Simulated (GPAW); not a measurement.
# LiCuO2 (C2/m): the Li K absorption edge, part 3 of 3

What does one-electron theory with a core hole give for the Li K edge of LiCuO2 (C2/m)?

GPAW 26.7.0; X-ray absorption from dipole matrix elements to empty bands, plane-wave PAW LDA+U.

So far. Step 5 (Spectrum with FCH, Li atom 7): Main maxima below 24 eV (height): 0.7 eV (0.21), 6.5 eV (2.03) and 8.5 eV (3.88).  Step 5 (Spectrum with FCH, Li atom 7): The hole costs E(hole) − E(ground) = 47.83 eV, and the lowest empty level of the hole cell on the spectrum's mesh lies at 3.92 eV, which puts the zero at 51.76 eV.

## Step 6: Spectrum with FCH, Li atom 7

This attempt departs from the first core-hole run: charge keyword to -2.

Contents of xas.py:

```python
import numpy as np
from ase import Atoms
from ase.parallel import parprint, paropen
from gpaw import GPAW, PW, FermiDirac, Mixer, MixerDif, setup_paths
from gpaw.test import gen
setup_paths.insert(0, '.')
gen('Li', name='fch1s', xcname='LDA', corehole=(1, 0, 1), write_xml=True)
from gpaw.mpi import world
world.barrier()

atoms = Atoms('Cu6O12Li6',
    cell=[[-0.14428532, -4.04571878, -4.80049511],
     [0.14428532, -4.04571878, 4.80049511],
     [-5.70581632, -2.69714585, 0]],
    scaled_positions=[[0, 0, 0],
     [0.33333333, 0.33333333, 0],
     [0.66666667, 0.66666667, 0],
     [0.66666667, 0.66666667, 0.5],
     [0, 0, 0.5],
     [0.33333333, 0.33333333, 0.5],
     [0.02366288, 0.27580708, 0.55079505],
     [0.35699622, 0.60914042, 0.55079505],
     [0.69032955, 0.94247375, 0.55079505],
     [0.69032955, 0.94247375, 0.05079505],
     [0.02366288, 0.27580708, 0.05079505],
     [0.35699622, 0.60914042, 0.05079505],
     [0.64300378, 0.39085958, 0.94920495],
     [0.97633712, 0.72419292, 0.94920495],
     [0.30967045, 0.05752625, 0.94920495],
     [0.30967045, 0.05752625, 0.44920495],
     [0.64300378, 0.39085958, 0.44920495],
     [0.97633712, 0.72419292, 0.44920495],
     [0, 0.5, 0.25],
     [0.33333333, 0.83333333, 0.25],
     [0.66666667, 0.16666667, 0.25],
     [0.33333333, 0.83333333, 0.75],
     [0.66666667, 0.16666667, 0.75],
     [0, 0.5, 0.75]],
    magmoms=[1.0, 1.0, 1.0, -1.0, -1.0, -1.0, 0.0, 0.0, 0.0, 0.0, 0.0, 0.0, 0.0, 0.0, 0.0, 0.0, 0.0, 0.0, 0.0, 0.0, 0.0, 0.0, 0.0, 0.0],
    pbc=True)
atoms.calc = calc = GPAW(legacy_gpaw=True, mode=PW(500), xc='LDA', setups={'Cu': ':d,5', 18: 'fch1s'},
    kpts={'size': (2, 2, 2), 'gamma': True}, occupations=FermiDirac(0.02),
    charge=-2, mixer=MixerDif(0.05, 8, 50), maxiter=150,
    convergence={'density': 0.0001}, txt='scf.txt')
energy = atoms.get_potential_energy() + calc.get_reference_energy()
ef = calc.get_fermi_level()
out = dict(energy=energy, fermi=ef, forces=atoms.get_forces().tolist(), magmoms=atoms.get_magnetic_moments().tolist())
parprint(f'all-electron energy {energy:.4f} eV, Fermi level {ef:.4f} eV')
ev = np.array([[calc.get_eigenvalues(k, s) for k in range(len(calc.get_ibz_k_points()))] for s in range(calc.get_number_of_spins())])
out['homo'], out['lumo'], out['counts'] = ev[ev < ef].max(), ev[ev > ef].min(), sorted(set((ev < ef).sum((0, 2)).tolist()))
out['filled'] = (ev[:, 0] < ef).sum(1).tolist()

from ase.units import Ha
from gpaw.xas import dipole_matrix_elements
nb = int(calc.get_number_of_electrons() / 2) + 135
top, nb = nb, nb + 8 + nb // 12
nscf = calc.fixed_density(kpts={'size': (3, 3, 3), 'gamma': True}, nbands=nb,
    convergence={'bands': top, 'eigenstates': 1e-5}, maxiter=60, txt='nscf.txt')
cell = atoms.cell.array
ops = [cell.T @ U.T @ np.linalg.inv(cell.T) for U in nscf.wfs.kd.symmetry.op_scc]
filled = [72, 72]  # bands filled in the ground state, by spin
E = np.arange(-6, 34, 0.1)
fwhm = np.interp(E, [4, 25], [0.9, 3.5])
Y, X, zero, highest = 0, 0, 1e9, 1e9
for spin in range(nscf.get_number_of_spins()):
    wfs = nscf.wfs
    A = dipole_matrix_elements(wfs.setups[18])
    eps = np.zeros((wfs.kd.nibzkpts, nb))
    d = np.zeros((3, A.shape[1], wfs.kd.nibzkpts, nb), complex)
    for kpt in wfs.kpt_u:
        if kpt.s == spin and 18 in kpt.P_ani:
            eps[kpt.k] = kpt.eps_n * Ha
            d[:, :, kpt.k] = (kpt.weight * wfs.nspins / 2) ** 0.5 * np.inner(A, kpt.P_ani[18])
    world.sum(eps)
    world.sum(d)
    T = np.einsum('amkn,bmkn->abkn', d, d.conj()).real
    T = sum(np.einsum('ai,ijkn,bj->abkn', R, T, R) for R in ops) / len(ops)
    empty = np.ones_like(eps, bool) & (np.arange(nb) >= filled[spin])
    zero, highest = min(zero, eps[empty].min()), min(highest, eps[:, top - 1].min())
    lines = [(eps, T, empty)] if spin == 0 else lines + [(eps, T, empty)]
for eps, T, empty in lines:
    f = np.einsum('aakn->akn', T).reshape(3, -1)
    x = eps.ravel() - zero
    w = np.interp(x, E, fwhm) / 2.35482
    g = np.exp(-0.5 * ((E[:, None] - x) / w) ** 2) / (w * (2 * np.pi) ** 0.5)
    Y = Y + (f * empty.ravel()) @ g.T
    X = X + (f * ~empty.ravel()) @ g.T
out.update(E=E.round(2).tolist(), xas=Y.tolist(), xes=X.tolist(), zero=zero, valid=highest - zero, nk=len(eps), nb=nb)
for i in range(0, len(E), 10):
    parprint(f'{E[i]:7.2f}', *(f'{v:10.3e}' for v in Y[:, i]))
import json
with paropen('out.json', 'w') as f:
    json.dump(out, f)
```

Started as:

```console
$ OMP_NUM_THREADS=1 mpirun -n 4 gpaw python xas.py
```

Numbers of over 12 decimals in the logs are rounded to 6 here.

The log of the run:

```text
Input parameters:
  charge: -2
  convergence: {density: 0.0001}
  kpts: {gamma: True,
         size: (2, 2, 2)}
  maxiter: 150
  mixer: {backend: pulay,
          beta: 0.05,
          method: difference,
          nmaxold: 8,
          weight: 50}
  mode: {ecut: 500.0,
         name: pw}
  occupations: {fixmagmom: False,
                name: fermi-dirac,
                width: 0.02}
  setups: {18: fch1s,
           Cu: :d,5}

Initialize ...

[... PAW data sets ...]

Reference energy: -295171.743282  # eV

Spin-polarized calculation.
Initial magnetic moment: 0.000000

[...]
iter: 148  -141.514792c  -5.06  -2.55    -0.4327
iter: 149  -141.562727c  -4.71  -2.55    -0.3552
iter: 150  -141.615092   -4.00  -2.47    -0.1972

Did not converge!

Here are some tips:

1) Make sure the geometry and spin-state is physically sound.
2) Use less aggressive density mixing.
3) Solve the eigenvalue problem more accurately at each scf-step.
4) Use a smoother distribution function for the occupation numbers.
5) Try adding more empty states.
6) Use enough k-points.
7) Don't let your structure optimization algorithm take too large steps.
8) Solve the Poisson equation more accurately.
9) Better initial guess for the wave functions.

See details here:
```

It took 11 min on 4 MPI ranks of Arm Neoverse V2, shared host; peak memory 0.37 GiB.

The run stopped without converging, so none of its numbers is a property of the system.

The fault put into the input: the charge keyword adds two electrons for one core hole.

The first core-hole run, which has the sound setting, is the one that is kept.

## Step 7: What the core hole does

Both curves are counted from their own zero, so only the shift of weight within the empty states shows.

```
E (eV)  no hole   FCH
  -2.0     0.00  0.00
  -1.0     0.00  0.00
   0.0     0.06  0.09
   1.0     0.13  0.18
   2.0     0.00  0.01
   3.0     0.00  0.00
   4.0     0.00  0.01
   5.0     0.04  0.29
   6.0     0.19  1.66
   7.0     0.25  1.88
   8.0     0.23  3.29
   9.0     0.64  3.40
  10.0     1.18  2.05
  11.0     1.33  1.68
  12.0     1.71  0.99
  13.0     2.27  0.80
  14.0     2.61  0.80
  15.0     2.48  0.72
  16.0     1.93  0.68
  17.0     1.74  0.55
  18.0     1.57  0.38
  19.0     1.14  0.32
  20.0     0.82  0.33
  21.0     0.69  0.36
  22.0     0.64  0.39
  23.0     0.63  0.39
  24.0     0.61  0.40
  25.0     0.60  0.41
  26.0     0.57  0.40
  27.0     0.53  0.40
  28.0     0.49  0.40
  29.0     0.48  0.42
  30.0     0.48  0.44
  31.0     0.49  0.44
  32.0     0.47  0.43
```

With each curve scaled to its own mean, the area from −2 to 6 eV with the hole is 1.3 against 0.3, and the centre of weight from −1 to 20 eV moves by -3.9 eV: the hole pulls the absorber's empty states down.

## Step 8: Summary of results

| Item | Value |
| --- | --- |
| absorber and edge | Li K, atom 7 of the ground-state input (counted from 1) |
| surroundings | 4 O at 2.11 Å and 2 O at 2.12 Å (distorted octahedral, site symmetry 2/m) |
| highest intensity below 16 eV | 8.5 eV above the zero, height 3.88 |
| photon energy of the zero (spin-polarised hole, raw) | 51.8 eV (LDA puts this hole about 1 eV below PBE, itself good to a few eV) |

**Reading.** The Li K edge of atom 7, with 4 O at 2.11 Å and 2 O at 2.12 Å (distorted octahedral, site symmetry 2/m), has its highest intensity of the first 16 eV at 8.5 eV above the zero, near 60 eV in photon energy (LDA puts this hole about 1 eV below PBE, itself good to a few eV), 3.9 times the mean level of the first 20 eV (Gaussian full width 0.9 eV up to 4 eV, rising linearly to 3.5 eV at 25 eV). With each curve scaled to its own mean, the area from −2 to 6 eV with the hole is 1.3 against 0.3, and the centre of weight from −1 to 20 eV moves by -3.9 eV: the hole pulls the absorber's empty states down. At the Li K edge of atom 7 polarisation matters most near 9.4 eV, where the curves differ by 2.8 on this scale. The hole lies in one spin channel, while the script sums the empty states of both and takes the lower zero; where the two channels are split, this blurs and shifts the curve. The starting moments shrank to 0.00 μB or less, so this is hardly a magnetic state. The holes are only 6.3 Å apart, so the shape is probably not converged with cell size; no larger cell was run here. The mesh is coarse (0.37 Å⁻¹ between points), so small maxima may be mesh ripples. Lifetime broadening is put in by hand, and intensities beyond about 20 eV depend on it and on the partial waves; weight that the partial waves miss at high energy is lost. The structure is a computed Materials Project entry and may be a hypothetical form.

[Banner, clock and machine lines of the logs are left out without a mark of their own.]

[Logs are printed without paths, hosts, clocks, repeated set-up lines and the standing remarks that a program may print on its own settings, such as how far it seeks lower states.]

[Hosts, paths, dates, database ids (printed as entryN), source tags and the programs' standing remarks are cut or masked in the printed files.]

[Lists of maxima count a maximum above −3 eV only where it reaches 4 % of the highest in the window and stands out from its surroundings by 2 % of it (1.5 % where it reaches 55 %); shoulders and weaker maxima are passed over, and of the rest the first, up to two pre-edge ones and the few strongest are named.]
